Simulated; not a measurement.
# The hydrogen on a lattice site H_N in AlGaN2 (P3m1) at charge +3, part 2 of 2

How does the lattice of AlGaN2 (P3m1) respond to H_N at charge +3, and which states lie at the filling edge? The model is a cell of 72 host atoms with 1 N taken out and 1 H put in.

Plane-wave PAW DFT, PBEsol; relaxation and single points of a defect supercell at fixed charge in a uniform background.

So far: Starting point; Relaxation, PBEsol.

## (2) Relaxation, PBEsol (continued)

Level of this step: plane-wave PAW DFT, PBEsol; relaxation of all atoms of a defect supercell at fixed charge in a uniform background.

The steps of the relaxation:

```
step  energy less that of the first step (eV)  largest force component (eV/Å)
   1                                   0.0000                          3.2858
   2                                  -2.4897                          1.2329
   3                                  -3.1138                          0.2958
   4                                  -3.1459                          0.2421
   5                                  -3.1808                          0.1140
   6                                  -3.1872                          0.0294
   7                                  -3.1875                          0.0154
```

The atoms that moved most (Å, from the sites as typed, ahead of the random displacement, the mean shift of all atoms taken out):

```
atom      dx      dy      dz  length
Ga38  -0.001   0.000   0.332   0.332
Al65   0.003   0.189  -0.067   0.200
Al33  -0.161  -0.095  -0.067   0.199
Al57   0.154  -0.090  -0.066   0.191
 H39   0.014  -0.009  -0.077   0.079
Al61   0.028  -0.016   0.026   0.042
Al69   0.003   0.026   0.025   0.036
Al37  -0.019  -0.014   0.026   0.035
```

The largest force component ends at 0.0154 eV/Å, within the tolerance of 0.02 eV/Å. The energy fell by 3.19 eV, counted from the randomly displaced start.

Neighbours of H39 at the end:

```
atom  distance (Å)
Al57         2.058
Al33         2.090
Al65         2.092
Ga38         2.369
 N60         2.999
 N68         3.013
 N36         3.014
Ga34         3.089
 N31         3.131
 N63         3.131
  N7         3.144
 N71         3.147
```

## (3) Single point on the relaxed structure

Defect states can disperse in a cell of this size, so the energy is taken again at a 2×2×2 shifted mesh, on the relaxed structure. This run also reports how far each state near the gap is spread, and the spin density at the nuclei.

The sampling is now a 2×2×2 shifted mesh.

Input file qp3_M1.point/input.yaml:

```yaml
crystal:
  checkpoint: "../qp3_M1.relax.run"
  host: checkpoint
total_charge: 3
basis:
  ecutwfc: 420
  xc_grid: 2
hamiltonian:
  xc: pbesol
kpoints:
  mp_grid: { grid: [2, 2, 2], shift: [0.5, 0.5, 0.5] }
magnetization:
  spin_polarized: true
  initial_magnetization: 1
  spin_locking: { lock_magnetization: hard }
scf:
  occupations: { method: fermi_dirac, width: 0.01 }
  max_iter: 60
output:
  forces: true
  eigenvalues: true
  charged_corrections:
    epsilon: [5.11, 5.11, 5.28]
    static_epsilon: [9.11, 9.11, 10.27]
    defect_position: [0.555556, 0.444444, 0.55628]
  eigenstates: { localisation: true }
  populations: true
  efg: {}
  band_densities: [{ bands: [v1, v1] }, { bands: [c1, c1] }]
  write_density: true
  write_potential: true
  volumetric_format: npy
checkpoint:
  read: "../qp3_M1.relax.run"
  write: "../qp3_M1.point.run"
  compress: false
  write_wavefunctions: false
  write_every: 100000
```

Command:

```sh
> dft run input.yaml --threads 4 --pin off --max-ram 7536MiB --backend cpu --events-out ev --progress --plain --runs-dir out
```

Numbers of over 12 decimals in the logs are rounded to 6 here.

Output:

```text
[...]
crystal.checkpoint: the structure is that of <dir>, a `relax` run, at its step 7: its result, under pbesol at a charge of 3 e; 72 atoms read, 0 with a starting moment; crystal.structure_sha256 for this input is
[...]
Crystal: 72 atoms, lattice volume = 786.622 Å³
Basis set: ecut = 420 eV, 15335 PW (Γ), exchange–correlation on 128×128×144 points (8 copies of the dense FFT grid, shifted against one another)
Bands: 303, of which v1, the nominal top of the filled ones, is band 231 counted from 1 (230 counted from 0)
Symmetry: 1 space group operations
[...]
k-points: 4 of 8 (time reversal used)
[...]
Stability of the state it starts from, as read at its close in the collinear treatment: not read negative (Ritz values of 1 − χ₀K, real part plus size of imaginary part, from 1.1 to 1.5, by its mixing steps under no symmetry); [...]
Starting moments: Σ|m| = 1 μB on 72 of 72 sites; this step starts from the density that it was given
[...]
iter 1 solved again at ethr=1.16e-5 eV; its pass at ethr=3.10e-3 eV (dr2=5.35e-2 eV) is discarded
SCF iter   1: F=—  HF=-90179.187993 eV  |F-HF|=—  |Δ(HF+E_count)|=         —  Δρ=2.60e-3 (↑1.21e-3 ↓2.60e-3)  dr2=5.08e-2  dr2_m=1.55e-2  M=1.000 μB ∫|m|=1.096 μB  β_m=0.30  ethr=1.16e-5  ⟨swp⟩=7.2  Hψ=15124  notcnv=0
[...]
spin=Collinear: Kerker preconditioning applied to the charge; magnetization (m = ρ↑ − ρ↓) channel mixes plain (no charge-response kernel on spin).
SCF iter   2: F=—  HF=-90179.185556 eV  |F-HF|=—  |Δ(HF+E_count)|=   2.44e-3  Δρ=1.87e-3 (↑8.37e-4 ↓1.87e-3)  dr2=2.31e-2  dr2_m=8.66e-3  M=1.000 μB ∫|m|=1.095 μB  β_m=0.62  ethr=1.10e-5  ⟨swp⟩=2.2  Hψ=3000  notcnv=0
[...]
SCF iter  11: F=-90179.186247 eV  HF=-90179.186247 eV  |F-HF|=5.26e-8  |Δ(HF+E_count)|=   3.12e-8  Δρ=9.28e-7 (↑7.81e-7 ↓9.28e-7)  dr2=6.76e-8  dr2_m=4.01e-10  M=1.000 μB ∫|m|=1.094 μB  ethr=2.17e-11  ⟨swp⟩=9.1  Hψ=13018  notcnv=0
SCF 1 converged in 11 iterations: F = -90179.186247 eV  dr2 = 6.76e-8
[...]
SCF converged after 11 iterations
[...]
Magnetization: 1.0000 μB (231.0000 up, 230.0000 down)
Absolute magnetization: 1.0983 μB (∫|ρ↑−ρ↓|, with the PAW one-centre terms)
[...]
Per-site moments (μB) at R_I (Å): [(5.60798318134534e-5, 0.782187), (0.0022004, 0.796589), (0.014297, 0.780329), [... 69 left out ...]
Free energy (F): -90179.186247 eV
[...]
Internal energy: -90179.180283 eV  (E = F + TS)
E sigma→0 (E₀):  -90179.183265 eV
Entropy (-TS):   -0.005964 eV (-0.083 meV/atom)
Fermi energy:    8.116414 (↑ 9.829131, ↓ 8.078383) eV
[...]
--- Forces (eV/Å), atoms counted from 1 ---
  atom   1  Al    -0.03896396     0.00825459    -0.07446439
  atom   2  Ga     0.10166128    -0.02804692     0.02437137
  [... 28 atoms left out ...]
  atom  31  N     -0.02444304     0.02511559    -0.03316821
  [... 1 atom left out ...]
  atom  33  Al     0.02212946     0.02198620    -0.03632279
  [... 2 atoms left out ...]
  atom  36  N     -0.07130330     0.02600487    -0.01211632
  [... 1 atom left out ...]
  atom  38  Ga    -0.02126870    -0.00565787     0.02320754
  atom  39  H     -0.01224177     0.00893993    -0.00853299
  [... 17 atoms left out ...]
  atom  57  Al     0.03459393     0.00535613     0.03872049
  [... 2 atoms left out ...]
  atom  60  N     -0.05638240     0.00634233     0.00911980
  [... 2 atoms left out ...]
  atom  63  N     -0.05298221     0.01696431    -0.03394727
  [... 1 atom left out ...]
  atom  65  Al     0.00393569    -0.03323737    -0.02798210
  [... 2 atoms left out ...]
  atom  68  N     -0.07926361     0.04163534    -0.01272730
  [... 4 atoms left out ...]
  max |Σ_I F_I| component: 1.31e-4 eV/Å
--- PAW observables at the nuclei: V_zz in 10²¹ V/m², potentials from the cell's mean, atoms counted from 1 ---
  [... 60 lines on atoms farther from the defect left out ...]
  atom  31  N  V_zz =    +1.128514   η = 0.7782   by run symmetry: allowed
            electrostatic potential = -516.763872 V   contact ρ = 1403.089898 e/Å³   contact ρ_s (e/Å³): all electrons -0.002723, valence +0.005668
  [... 2 lines on atoms farther from the defect left out ...]
  atom  33  Al V_zz =    +7.392388   η = 0.0789   by run symmetry: allowed
[...]
atom  36  N  V_zz =    -1.163046   η = 0.5094   by run symmetry: allowed
[...]
atom  38  Ga V_zz =   +24.791662   η = 0.0067   by run symmetry: allowed
[...]
atom  39  H  V_zz =    -0.222129   η = 0.1818   by run symmetry: allowed
[...]
atom  57  Al V_zz =    +7.136806   η = 0.0643   by run symmetry: allowed
[...]
atom  60  N  V_zz =    -1.222922   η = 0.0417   by run symmetry: allowed
[...]
atom  63  N  V_zz =    +1.118926   η = 0.7756   by run symmetry: allowed
[...]
atom  65  Al V_zz =    +7.405805   η = 0.0766   by run symmetry: allowed
[...]
atom  68  N  V_zz =    -1.159151   η = 0.5269   by run symmetry: allowed
[...]
F Makov-Payne    = n/a  (the rows are of the electrons' constant alone; dft place-levels tells what screens the charge)
[...]
--- Band table (eV; the first three rows and the last of 8) ---
[...]
[... further k-points left out ...]
--- Löwdin populations: 72 sites ---
  site symbol       q [e]    m [muB]
     0     Al      1.8874    -0.0017
     1     Ga     12.2365    -0.0027
  [... 28 atoms left out ...]
    30      N      5.9086     0.0084
  [... 1 atom left out ...]
    32     Al      1.9007    -0.0006
  [... 2 atoms left out ...]
    35      N      5.7674     0.0374
  [... 1 atom left out ...]
    37     Ga     12.2360    -0.0010
    38      H      1.1692    -0.0001
  [... 17 atoms left out ...]
    56     Al      1.9070    -0.0009
  [... 2 atoms left out ...]
    59      N      5.7670     0.0400
  [... 2 atoms left out ...]
    62      N      5.9079     0.0088
  [... 1 atom left out ...]
    64     Al      1.9000    -0.0006
  [... 2 atoms left out ...]
    67      N      5.7678     0.0364
  [... 4 atoms left out ...]
  spilling = 0.003737 (of n_electrons = 461.000000)
--- Band densities, each state counted as filled ---
  window                                       electrons  max residual (eV)  cut levels
  bands: [v1, v1]                    1.000000 + 1.000000             8.3e-5           0
  bands: [c1, c1]                    1.000000 + 1.000000             5.4e-5           0
```

Run time: 3.2 min. Hardware: 4 threads of Arm Neoverse V2, shared host; peak memory 4.8 GiB.

In the SCF lines HF is the Harris–Foulkes energy and dr2 the Hartree energy of the density residual, in eV; the loop may stop once dr2 is under the threshold and the program's other checks hold. Hψ counts applications of the Hamiltonian.

Under PBEsol at a 2×2×2 shifted mesh the largest force component on this structure is 0.21 eV/Å, so it isn't at rest in these settings.

States next to the filling edge at the first k-point, on the run's own zero (eigenstates.tsv). The participation number counts the atoms that a state is spread over, of 72; bands count from 0.

```
spin  band  energy (eV)  occupation  participation  largest share on  share
down   225        7.706        1.00           40.4               N52   0.05
down   226        7.757        1.00           40.7               N64   0.04
down   227        7.822        1.00           31.4               N16   0.06
down   228        7.844        1.00           37.7               N12   0.07
down   229        7.961        1.00           36.7               N28   0.05
down   230        8.079        0.48           35.2               N20   0.05
down   231       11.587        0.00           11.7               H39   0.22
down   232       11.623        0.00           10.2               H39   0.20
down   233       11.834        0.00            9.7               H39   0.24
down   234       12.577        0.00           58.2              Ga34   0.04
down   235       12.934        0.00           61.9              Al65   0.03
  up   225        7.663        1.00           41.0               N52   0.05
  up   226        7.713        1.00           41.6               N64   0.04
  up   227        7.775        1.00           30.4                N8   0.06
  up   228        7.806        1.00           37.9               N12   0.06
  up   229        7.922        1.00           36.8               N28   0.05
  up   230        8.031        1.00           36.6               N20   0.05
  up   231       11.579        0.00           12.0               H39   0.21
  up   232       11.615        0.00           10.5               H39   0.20
  up   233       11.829        0.00            9.7               H39   0.24
  up   234       12.557        0.00           58.4              Ga34   0.04
  up   235       12.924        0.00           61.5              Al65   0.04
```

Valence electrons by atom (Löwdin), nearest atoms first, with the excess over far atoms of the same element, which can also hold differences between inequivalent host sites (the log counts sites from 0):

```
atom  distance from the centre (Å)  electrons  excess
 H39                          0.08      1.169       -
Al57                          2.09      1.907   0.026
Al65                          2.11      1.900   0.019
Al33                          2.11      1.901   0.020
Ga38                          2.29     12.236   0.000
 N60                          3.07      5.767  -0.069
 N68                          3.07      5.768  -0.068
 N36                          3.07      5.767  -0.069
```

The largest moments in the atoms' spheres: N20 0.05, N44 0.05, N28 0.05, N12 0.04, N52 0.04, N4 0.04 μB.

Isotropic hyperfine couplings from the contact spin densities (Fermi contact term with core polarisation, no dipolar part), the largest:

```
atom  isotope  distance from the centre (Å)  contact spin density (e/Å³)  A (MHz)
Ga18     69Ga                          6.29                       -0.236    -37.7
Ga50     69Ga                          6.28                       -0.229    -36.5
Ga10     69Ga                          4.48                       -0.204    -32.6
Ga42     69Ga                          4.47                       -0.201    -32.0
Ga58     69Ga                          4.45                       -0.199    -31.6
Ga26     69Ga                          4.46                       -0.195    -31.1
Ga66     69Ga                          4.46                       -0.189    -30.1
 Ga2     69Ga                          4.47                       -0.189    -30.1
Ga22     69Ga                          5.78                       -0.175    -27.8
Ga54     69Ga                          5.78                       -0.164    -26.2
```

Spin density in the ac plane at fractional y = 0.444, through the centre, with atoms of Ga and N and H within 0.45 Å of it.

Ten even steps from '0' (-0.06 × 1e-2 e/Å³) to '9' (1.24 × 1e-2 e/Å³), each cell a mean:
```
00000010000000000000000100
00000000000000000000000000
11100000000000000001000000
13210000011100000012100000
23310000122101210022100000
12100540011001310011103620
00000220000000000000001310
00000000000000000000000000
00000110000000000000001110
00001441000000000000013410
00001341000000000000002420
00001331000000000000002420
00000110000000000000000100
00000000000000000000000000
11100000011100000011000000
24310000123200000123200000
35420000133200000134200000
12211660011101520012104820
00000440000001320000002510
00000000000000000000000000
00000111000000000000001110
00012553100012321000024531
00015995100014552000027972
00012442100012331000013541
```
Columns run along a (9.4 Å), rows up along c (10.2 Å). Atoms in or near the plane, at fractional coordinates: Ga at (0.22, 0.25), N at (0.22, 0.06), Ga at (0.22, 0.75), N at (0.22, 0.56), Ga at (0.55, 0.25), N at (0.56, 0.05), Ga at (0.56, 0.78), H at (0.56, 0.55), Ga at (0.89, 0.25), N at (0.89, 0.06), Ga at (0.89, 0.75), N at (0.89, 0.56).

Valence density in the ac plane at fractional y = 0.444, through the centre, with atoms of Ga and N and H within 0.45 Å of it. It is the smooth field of the valence electrons, not physical close to the nuclei.

Values in e/Å³, 13 rows by 16 columns, each cell a mean:
```
 0  0  0  0  0  0  0  0  0  0  0  0  0  0  0  0
 0  0  0  0  0  0  0  0  0  0  0  0  0  0  0  0
 0  0  1  8  2  0  0  1 12 14  1  0  0  2  9  1
 0  0  1 16  4  0  0  0  3  3  0  0  0  3 17  2
 0  0  0  1  1  0  0  0  0  0  0  0  0  1  1  0
 0  0  1  3  2  0  0  0  1  1  0  0  0  2  3  1
 0  0  1  1  1  0  0  0  0  0  0  0  0  1  1  1
 0  0  0  0  0  0  0  0  0  0  0  0  0  0  0  0
 0  0  0  1  0  0  0  0  1  1  0  0  0  0  1  0
 0  0  1 21  5  0  0  1 13 15  1  0  0  4 22  2
 0  0  1  4  1  0  0  0  2  3  0  0  0  1  4  1
 0  0  1  2  1  0  0  0  2  2  0  0  0  1  2  1
 0  0  1  3  2  0  0  1  2  3  1  0  0  2  3  1
```
Columns run along a (9.4 Å), rows up along c (10.2 Å). Atoms in or near the plane, at fractional coordinates: Ga at (0.22, 0.25), N at (0.22, 0.06), Ga at (0.22, 0.75), N at (0.22, 0.56), Ga at (0.55, 0.25), N at (0.56, 0.05), Ga at (0.56, 0.78), H at (0.56, 0.55), Ga at (0.89, 0.25), N at (0.89, 0.06), Ga at (0.89, 0.75), N at (0.89, 0.56).

Electrostatic potential energy in the ac plane at fractional y = 0.444, through the centre, with atoms of Ga and N and H within 0.45 Å of it. With pseudopotentials it is smooth inside the atoms' cores, unlike the true potential.

Values in eV, 13 rows by 16 columns, each cell a mean:
```
  5   5  10  10  11   7   4   8  10   9   9   4   7  11  10  10
 11  11  10   8   9  11  10   8   0  -1   7  10  11   9   8  10
  9   9  -3 -11  -8   6   9  -1 -13 -13  -3   9   7  -8 -11  -4
  9   9  -7 -12 -11   5  11   4  -9 -10   3  11   6 -11 -12  -8
 11  11   7  -4   3  11  11  11   8   8  10  11  11   4  -4   6
  7   7  -1 -34 -20   8   8   9  -4  -8   9   8   9 -16 -34  -5
  2   2   6  -6   1   5   3   8   6   5   8   3   4   2  -7   5
  9   9  11  11  11   9   9  11  11  11  11   9   9  11  11  11
 10  10   6  -2   2  10  10   8   0  -1   8  10  10   3  -2   5
  8   9  -8 -12 -12   4  10  -1 -13 -13  -3  10   5 -12 -12  -9
 10  10   0  -9  -5   8  11   5  -8  -8   4  11   9  -4  -9  -1
 11  11   5 -18  -6  10  10  10 -11 -13   9  10  10  -3 -19   3
  4   3   0 -29 -15   5   2   6 -23 -27   4   2   5 -11 -29  -4
```
Columns run along a (9.4 Å; values clipped at the 3rd and 97th percentile), rows up along c (10.2 Å). Atoms in or near the plane, at fractional coordinates: Ga at (0.22, 0.25), N at (0.22, 0.06), Ga at (0.22, 0.75), N at (0.22, 0.56), Ga at (0.55, 0.25), N at (0.56, 0.05), Ga at (0.56, 0.78), H at (0.56, 0.55), Ga at (0.89, 0.25), N at (0.89, 0.06), Ga at (0.89, 0.75), N at (0.89, 0.56).

From the caveats of place-levels on the PBEsol run of this state at a 2×2×2 shifted mesh, each cut to its opening words:

- charge +3 (1 μB): it parts from the run at its places by a charge that spreads by about 2.4 Å along one vector (1.4 Å or more is wide), by its potential at epsilon [5.11, 5.11, [...]
- charge +3 (1 μB): a band-filling correction moves a carrier to the host's band edge, which changes its energy by -0.970 eV
- charge +3 (1 μB): the host's ions (past the first shell or, of a walk that freed a part, those that it held) aren't shown at rest: they stand up to 0.039 Å off their sites, 0.29 [...]
- charge +3 (1 μB): its sublattices stand up to 0.0064 Å off the host's, which by the two runs' forces adds about +0.01 eV to its energy against the host's, and moves the band [...]
- charge +3 (1 μB): its displacements don't fall off away from the defect: farther atoms stand 0.018 Å off the host's places
- charge +3 (1 μB): its moments are held at its close (magnetization.spin_locking), by a field of 0.038 eV a Bohr magneton, and its energy and levels are of the state that this [...]

## (4) What came out

- charge: +3
- total moment: 1.00 μB, locked in the input
- energy gained in the first finished relaxation of this state as set up: 3.19 eV, from the randomly displaced start
- largest displacement from the ideal sites: 0.33 Å
- neighbours of H39: Al 2.06, Al 2.09, Al 2.09, Ga 2.37, N 3.00, N 3.01, N 3.01 Å
- move of H39 off its site: 0.08 Å
- states at the filling edge: filled in part
- largest moment in an atom's sphere: 0.05 μB on N20; 2 others come within a tenth of that

What this shows: At charge +3 the cell relaxes by 3.19 eV from its start (a figure that depends in part on that start) in its first finished relaxation; after the last one (PBEsol) atoms stand up to 0.33 Å from the ideal sites. place-levels (PBEsol) holds charge +3 at 1 μB, and puts (+3/+2) at 0.00 eV (with band filling) above the valence top, with a gap of 2.82 eV. The energy fell by 3.187 eV from the randomly displaced start; against the sites as typed, Ga38 ends farthest off, by 0.33 Å, once the mean shift is taken out. Against a neutral run at the same places, place-levels reads the difference in charge as wide (2.37 Å where it is widest against the cell, wide from 1.42 Å); the carrier so read can be that of either run. Under PBEsol at a 2×2×2 shifted mesh, some levels at the filling edge are filled in part, under a smearing of 0.01 eV. Under PBEsol at a 2×2×2 shifted mesh, the place-levels run that reads this state adds a band-filling term of -0.97 eV, which it does where it finds carriers beyond a band edge of the host. Under PBEsol the spin or a carrier reads as spread out; as far as it is, those hyperfine couplings shrink as the cell grows and aren't those of a centre alone. Limits: PBEsol makes the gap too small and tends to spread out bound carriers; force components of up to 0.21 eV/Å remain in a run at the final settings.

[Logs are printed without paths, hosts, clocks, repeated set-up lines and the standing remarks that a program may print on its own settings, such as how far it seeks lower states.]

[Hosts, paths, dates, database ids (printed as entryN), source tags and the programs' standing remarks are cut or masked in the printed files.]

[A defect's name tells the site on which it was built; relaxed atoms can leave that site.]

[For some hosts the program warned that the k-mesh of the response run may be too coarse for force constants and the static dielectric constant; such warnings are not shown here.]
